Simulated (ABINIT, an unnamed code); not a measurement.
# Lattice dynamics of TaC (Fm-3m) in two programs, part 3 of 4

Aim: the phonon dispersion of TaC (Fm-3m), checked by a second program.

ABINIT 10.8.3; DFT PBEsol, scalar-relativistic, plane waves, PseudoDojo norm-conserving pseudopotentials.

So far. Step 4 (Ground state): The cell stands at -0.29 GPa: the relaxation ran with a smoothed and higher cutoff, and the difference is a stress of the finite basis. Step 5 (Zone-centre response): The acoustic modes at Γ come out as far as 2.6 cm⁻¹ from zero, where they should vanish, a small numerical error. The relaxed cell has a = 4.439 Å (conventional setting).

The database entry behind the starting cell differs from later determinations by our own check (0.1 to 0.3 % short, probably kX units), so it need not match the best structure at ambient conditions.

### Step 7. Dispersion

anaddb transforms the dynamical matrices to force constants and back along the path; points of the mesh come back as solved, but for the sum rule and, in polar crystals, the LO-TO term at Γ; the rest is interpolation.

Input file anaddb.abi:

```
ddb_filepath "all_DDB"
output_file "anaddb.abo"
outdata_prefix "anaddb"
ifcflag 1
ngqpt 2 2 2
nqshft 1
q1shft 0.0 0.0 0.0
asr 1
chneut 0
dipdip 0
dipquad 0
quadquad 0
enunit 0
eivec 0
nph1l 62
qph1l 
    0.0 0.0 0.0 1.0
    0.05 0.0 0.05 1.0
    0.1 0.0 0.1 1.0
    0.15 0.0 0.15 1.0
    0.2 0.0 0.2 1.0
    0.25 0.0 0.25 1.0
    0.3 0.0 0.3 1.0
    0.35 0.0 0.35 1.0
    0.4 0.0 0.4 1.0
    0.45 0.0 0.45 1.0
    0.5 0.0 0.5 1.0
    0.5125 0.025 0.5125 1.0
    0.525 0.05 0.525 1.0
    0.5375 0.075 0.5375 1.0
    0.55 0.1 0.55 1.0
    0.5625 0.125 0.5625 1.0
    0.575 0.15 0.575 1.0
    0.5875 0.175 0.5875 1.0
    0.6 0.2 0.6 1.0
    0.6125 0.225 0.6125 1.0
    0.625 0.25 0.625 1.0
    0.375 0.375 0.75 1.0
    0.3375 0.3375 0.675 1.0
    0.3 0.3 0.6 1.0
    0.2625 0.2625 0.525 1.0
    0.225 0.225 0.45 1.0
    0.1875 0.1875 0.375 1.0
    0.15 0.15 0.3 1.0
    0.1125 0.1125 0.225 1.0
    0.075 0.075 0.15 1.0
    0.0375 0.0375 0.075 1.0
    0.0 0.0 0.0 1.0
    0.05 0.05 0.05 1.0
    0.1 0.1 0.1 1.0
    0.15 0.15 0.15 1.0
    0.2 0.2 0.2 1.0
    0.25 0.25 0.25 1.0
    0.3 0.3 0.3 1.0
    0.35 0.35 0.35 1.0
    0.4 0.4 0.4 1.0
    0.45 0.45 0.45 1.0
    0.5 0.5 0.5 1.0
    0.5 0.475 0.525 1.0
    0.5 0.45 0.55 1.0
    0.5 0.425 0.575 1.0
    0.5 0.4 0.6 1.0
    0.5 0.375 0.625 1.0
    0.5 0.35 0.65 1.0
    0.5 0.325 0.675 1.0
    0.5 0.3 0.7 1.0
    0.5 0.275 0.725 1.0
    0.5 0.25 0.75 1.0
    0.5 0.225 0.725 1.0
    0.5 0.2 0.7 1.0
    0.5 0.175 0.675 1.0
    0.5 0.15 0.65 1.0
    0.5 0.125 0.625 1.0
    0.5 0.1 0.6 1.0
    0.5 0.075 0.575 1.0
    0.5 0.05 0.55 1.0
    0.5 0.025 0.525 1.0
    0.5 0.0 0.5 1.0
```

Input file mrgddb.in:

```
all_DDB
merged
3
dfpt_gammao_DDB
dfpt_qo_DS1_DDB
dfpt_qo_DS2_DDB
```

On the command line:

```sh
$ mrgddb < mrgddb.in > mrgddb.log
$ OMP_NUM_THREADS=1 anaddb anaddb.abi > anaddb.log
```

anaddb.abo, the main output file:

```text
[banners, grids, parts of the stress and lines that vanish by symmetry left out]
-outvars_anaddb: echo values of input variables ----------------------

 Flags :
[...]
Phonon wavevector (reduced coordinates) :  0.00000  0.00000  0.00000
 Phonon energies in Hartree :
[...]
Phonon frequencies in cm-1    :
-  0.000000E+00  0.000000E+00  0.000000E+00  5.634660E+02  5.634660E+02
-  5.634660E+02
[...]
Phonon wavevector (reduced coordinates) :  0.05000  0.00000  0.05000
 Phonon energies in Hartree :
[...]
Phonon frequencies in cm-1    :
-  1.716838E+01  1.716838E+01  3.636269E+01  5.661543E+02  5.661543E+02
-  5.663656E+02
[...]
Phonon wavevector (reduced coordinates) :  0.10000  0.00000  0.10000
 Phonon energies in Hartree :
[...]
Phonon frequencies in cm-1    :
-  3.425563E+01  3.425563E+01  6.975685E+01  5.734114E+02  5.734114E+02
-  5.745008E+02
[...]
Phonon wavevector (reduced coordinates) :  0.15000  0.00000  0.15000
 Phonon energies in Hartree :
[...]
Phonon frequencies in cm-1    :
-  5.166960E+01  5.166960E+01  9.830811E+01  5.831066E+02  5.831066E+02
-  5.862488E+02
[...]
Phonon wavevector (reduced coordinates) :  0.20000  0.00000  0.20000
 Phonon energies in Hartree :
[...]
Phonon frequencies in cm-1    :
-  7.001115E+01  7.001115E+01  1.216017E+02  5.925575E+02  5.925575E+02
-  5.992690E+02
  Phonon wavevector (reduced coordinates) :  0.25000  0.00000  0.25000
 Phonon energies in Hartree :
[...]
Phonon frequencies in cm-1    :
-  8.931056E+01  8.931056E+01  1.401916E+02  5.994658E+02  5.994658E+02
-  6.111991E+02
  Phonon wavevector (reduced coordinates) :  0.30000  0.00000  0.30000
 Phonon energies in Hartree :
[...]
Phonon frequencies in cm-1    :
-  1.086523E+02  1.086523E+02  1.548077E+02  6.026441E+02  6.026441E+02
-  6.204033E+02
  Phonon wavevector (reduced coordinates) :  0.35000  0.00000  0.35000
 Phonon energies in Hartree :
[...]
Phonon frequencies in cm-1    :
-  1.264139E+02  1.264139E+02  1.658938E+02  6.022999E+02  6.022999E+02
-  6.263550E+02
  Phonon wavevector (reduced coordinates) :  0.40000  0.00000  0.40000
 Phonon energies in Hartree :
[...]
Phonon frequencies in cm-1    :
-  1.407606E+02  1.407606E+02  1.736314E+02  5.998304E+02  5.998304E+02
-  6.295108E+02
  Phonon wavevector (reduced coordinates) :  0.45000  0.00000  0.45000
 Phonon energies in Hartree :
[...]
Phonon frequencies in cm-1    :
-  1.500880E+02  1.500880E+02  1.781565E+02  5.972015E+02  5.972015E+02
-  6.308204E+02
  Phonon wavevector (reduced coordinates) :  0.50000  0.00000  0.50000
 Phonon energies in Hartree :
[...]
Phonon frequencies in cm-1    :
-  1.533224E+02  1.533224E+02  1.796366E+02  5.961037E+02  5.961037E+02
-  6.311441E+02
  Phonon wavevector (reduced coordinates) :  0.51250  0.02500  0.51250
 Phonon energies in Hartree :
[...]
Phonon frequencies in cm-1    :
-  1.532202E+02  1.533424E+02  1.793754E+02  5.962628E+02  5.964949E+02
-  6.312789E+02
  Phonon wavevector (reduced coordinates) :  0.52500  0.05000  0.52500
 Phonon energies in Hartree :
[...]
Phonon frequencies in cm-1    :
-  1.529131E+02  1.533975E+02  1.785942E+02  5.967349E+02  5.976569E+02
-  6.316776E+02
  Phonon wavevector (reduced coordinates) :  0.53750  0.07500  0.53750
 Phonon energies in Hartree :
[...]
Phonon frequencies in cm-1    :
-  1.523997E+02  1.534738E+02  1.772996E+02  5.975055E+02  5.995556E+02
-  6.323241E+02
[...]
Phonon wavevector (reduced coordinates) :  0.50000  0.47500  0.52500
 Phonon energies in Hartree :
[...]
Phonon frequencies in cm-1    :
-  9.181731E+01  9.200378E+01  1.277228E+02  6.320812E+02  6.327231E+02
-  6.836600E+02
  Phonon wavevector (reduced coordinates) :  0.50000  0.45000  0.55000
 Phonon energies in Hartree :
[...]
Phonon frequencies in cm-1    :
-  9.694605E+01  9.760896E+01  1.301221E+02  6.302810E+02  6.327718E+02
-  6.804211E+02
  Phonon wavevector (reduced coordinates) :  0.50000  0.42500  0.57500
 Phonon energies in Hartree :
[...]
Phonon frequencies in cm-1    :
-  1.044622E+02  1.057054E+02  1.337430E+02  6.275251E+02  6.328494E+02
-  6.752979E+02
  Phonon wavevector (reduced coordinates) :  0.50000  0.40000  0.60000
 Phonon energies in Hartree :
[...]
Phonon frequencies in cm-1    :
-  1.132826E+02  1.150266E+02  1.381093E+02  6.241536E+02  6.329503E+02
-  6.686886E+02
  Phonon wavevector (reduced coordinates) :  0.50000  0.37500  0.62500
 Phonon energies in Hartree :
[...]
Phonon frequencies in cm-1    :
-  1.224173E+02  1.244544E+02  1.426914E+02  6.205876E+02  6.330660E+02
-  6.611214E+02
  Phonon wavevector (reduced coordinates) :  0.50000  0.35000  0.65000
 Phonon energies in Hartree :
[...]
Phonon frequencies in cm-1    :
-  1.310689E+02  1.331203E+02  1.469766E+02  6.172729E+02  6.331860E+02
-  6.532294E+02
[...]
Phonon wavevector (reduced coordinates) :  0.50000  0.02500  0.52500
 Phonon energies in Hartree :
[...]
Phonon frequencies in cm-1    :
-  1.530981E+02  1.533841E+02  1.791166E+02  5.964811E+02  5.968216E+02
-  6.314109E+02
  Phonon wavevector (reduced coordinates) :  0.50000  0.00000  0.50000
 Phonon energies in Hartree :
[...]
Phonon frequencies in cm-1    :
-  1.533224E+02  1.533224E+02  1.796366E+02  5.961037E+02  5.961037E+02
-  6.311441E+02
-
```

Numbers from this step:

* lowest frequency on the path: 0 cm⁻¹

Anaddb. Phonon branches along the path, in cm⁻¹:

| point | branch 1 | branch 2 | branch 3 | branch 4 | branch 5 | branch 6 |
| --- | --- | --- | --- | --- | --- | --- |
| Γ | 0 | 0 | 0 | 564 | 564 | 564 |
| halfway | 89 | 89 | 140 | 600 | 600 | 611 |
| X | 153 | 153 | 180 | 596 | 596 | 631 |
| halfway | 151 | 154 | 173 | 600 | 605 | 634 |
| U | 143 | 152 | 155 | 608 | 627 | 640 |
| jump to K | 143 | 152 | 155 | 608 | 627 | 640 |
| halfway | 77 | 100 | 122 | 601 | 617 | 633 |
| Γ | 0 | 0 | 0 | 564 | 564 | 564 |
| halfway | 76 | 76 | 102 | 598 | 598 | 625 |
| L | 90 | 90 | 127 | 633 | 633 | 685 |
| halfway | 122 | 124 | 143 | 621 | 633 | 661 |
| W | 150 | 150 | 154 | 612 | 634 | 634 |
| halfway | 149 | 154 | 168 | 604 | 611 | 636 |
| X | 153 | 153 | 180 | 596 | 596 | 631 |

The phonon branches as a text plot (rows in cm⁻¹):

```
    671 |                                     *********
    642 |         ***************            *  *****************
    613 |    *******   ***********         *****    ***********
    585 |  ****     ***          ****    ****                  **
    556 |**                          *****
    528 |
    499 |
    471 |
    442 |
    414 |
    385 |
    357 |
    328 |
    300 |
    271 |
    243 |
    214 |
    185 |         ******                                      ***
    157 |       **  *********                         ***********
    128 |    *** ***       ******             ***********
    100 |   *  **            *******       ***********
     71 |  * **                 *****     ****
     43 | ***                     ****   **
     14 |**                          ****
         Γ           X  U|K            Γ         L        W     X
```

All branches are real along the path.

### Step 8. Density of states

Sums over the zone need many more wavevectors than were solved, so the interpolation is sampled on a dense mesh.

Input file anaddb.abi:

```
ddb_filepath "all_DDB"
output_file "anaddb.abo"
outdata_prefix "anaddb"
ifcflag 1
ngqpt 2 2 2
nqshft 1
q1shft 0.0 0.0 0.0
asr 1
chneut 0
dipdip 0
dipquad 0
quadquad 0
prtdos 2
ng2qpt 18 18 18
dosdeltae 4.5563e-06
ntemper 11
temperinc 100.0
tempermin 0.0
```

On the command line:

```sh
$ OMP_NUM_THREADS=1 anaddb anaddb.abi > anaddb.log
```

anaddb.abo, the main output file:

```text
-outvars_anaddb: echo values of input variables ----------------------

 Flags :
     ifcflag         1
 Miscellaneous information :
         asr         1
      chneut         0
 Interatomic Force Constants Inputs :
      dipdip         0
     dipquad         0
    quadquad         0
      ifcana         0
      ifcout         0
 Description of grid 1 :
        brav         1
       ngqpt         2         2         2
      nqshft         1
      q1shft
                     0.00000000E+00  0.00000000E+00  0.00000000E+00
 Phonon DOS information :
   dosdeltae  4.55630000E-06
    dossmear  4.55633525E-06
 Description of grid 2 (Fourier interp. or BZ sampling):
      ng2qpt        18        18        18
      ngrids         4
      q2shft         0.00000000E+00  0.00000000E+00  0.00000000E+00

================================================================================

 read the DDB information and perform some checks

  ==== Info on the Cryst% object ====
 Real(R)+Recip(G) space primitive vectors, cartesian coordinates (Bohr,Bohr^-1):
 R(1)=  0.0000000  4.1947157  4.1947157  G(1)= -0.1191976  0.1191976  0.1191976
 R(2)=  4.1947157  0.0000000  4.1947157  G(2)=  0.1191976 -0.1191976  0.1191976
 R(3)=  4.1947157  4.1947157  0.0000000  G(3)=  0.1191976  0.1191976 -0.1191976
 Unit cell volume ucvol=  1.4761741E+02 bohr^3
 Angles (23,13,12)=  6.00000000E+01  6.00000000E+01  6.00000000E+01 degrees
 Time-reversal symmetry is present
 Reduced atomic positions [iatom, xred, symbol]:
    1)    0.0000000  0.0000000  0.0000000  Ta
    2)    0.5000000  0.5000000  0.5000000   C

 DDB file with 3 blocks has been read.

================================================================================

 Calculation of the interatomic forces

       Homogeneous q point set in the B.Z.
 Grid q points  :        8
  1)   0.00000000E+00  0.00000000E+00  0.00000000E+00
  2)   5.00000000E-01  0.00000000E+00  0.00000000E+00
  3)   0.00000000E+00  5.00000000E-01  0.00000000E+00
  4)   5.00000000E-01  5.00000000E-01  0.00000000E+00
  5)   0.00000000E+00  0.00000000E+00  5.00000000E-01
  6)   5.00000000E-01  0.00000000E+00  5.00000000E-01
  7)   0.00000000E+00  5.00000000E-01  5.00000000E-01
  8)   5.00000000E-01  5.00000000E-01  5.00000000E-01

 The interatomic forces have been obtained

================================================================================

 Calculation of phonon density of states

 Average speed of sound partial sums:     0.1311792841E-02 (at units)
-                                   =           2.8698 [km/s]

 Debye frequency from partial sums:     0.9674675171E-03 (Ha)
-                                 =     0.6365630466E+01 (THz)
-Debye temperature from partial sums:     0.3055020792E+03 (K)

 Average speed of sound:     0.1646010840E-02 (at units)
-                      =           3.6010 [km/s]

 Debye frequency from DOS:     0.1213958463E-02 (Ha)
-                        =     0.7987462978E+01 (THz)
-Debye temperature from DOS:     0.3833377637E+03 (K)

-
```

This step gave:

| Item | Value |
| --- | --- |
| share of modes beyond 3i cm⁻¹ on the dense interpolated mesh | 0 |

The phonon density of states has structure finer than the step of the table below, so its rows give means over 25 cm⁻¹, whole bins alone (the curve runs from -30 to 714 cm⁻¹). Peaks (cm⁻¹: height): 146.0: 0.0553, 614.0: 0.0775, 634.0: 0.0667.

Tetrahedra. The phonon density of states by wavenumber; means over each step:

| wavenumber (cm⁻¹) | phonon density of states (1/cm⁻¹/cell) |
| --- | --- |
| 0 | 8.5e-6 |
| 25 | 5.6e-4 |
| 50 | 0.00303 |
| 75 | 0.00963 |
| 100 | 0.0250 |
| 125 | 0.0380 |
| 150 | 0.0397 |
| 175 | 0.00407 |
| 200 | 0 |
| 225 | 0 |
| 250 | 0 |
| 275 | 0 |
| 300 | 0 |
| 325 | 0 |
| 350 | 0 |
| 375 | 0 |
| 400 | 0 |
| 425 | 0 |
| 450 | 0 |
| 475 | 0 |
| 500 | 0 |
| 525 | 0 |
| 550 | 8.5e-6 |
| 575 | 0.00414 |
| 600 | 0.0318 |
| 625 | 0.0550 |
| 650 | 0.0239 |
| 675 | 0.00507 |
| 700 | 1.5e-6 |

(Part 3 of 4 ends here.)

[Host names and launcher messages were left out of these logs when they were recorded.]

[Logs are printed without paths, hosts, clocks, repeated set-up lines and the standing remarks that a program may print on its own settings, such as how far it seeks lower states.]

[Hosts, paths, dates, database ids (printed as entryN), source tags and the programs' standing remarks are cut or masked in the printed files.]
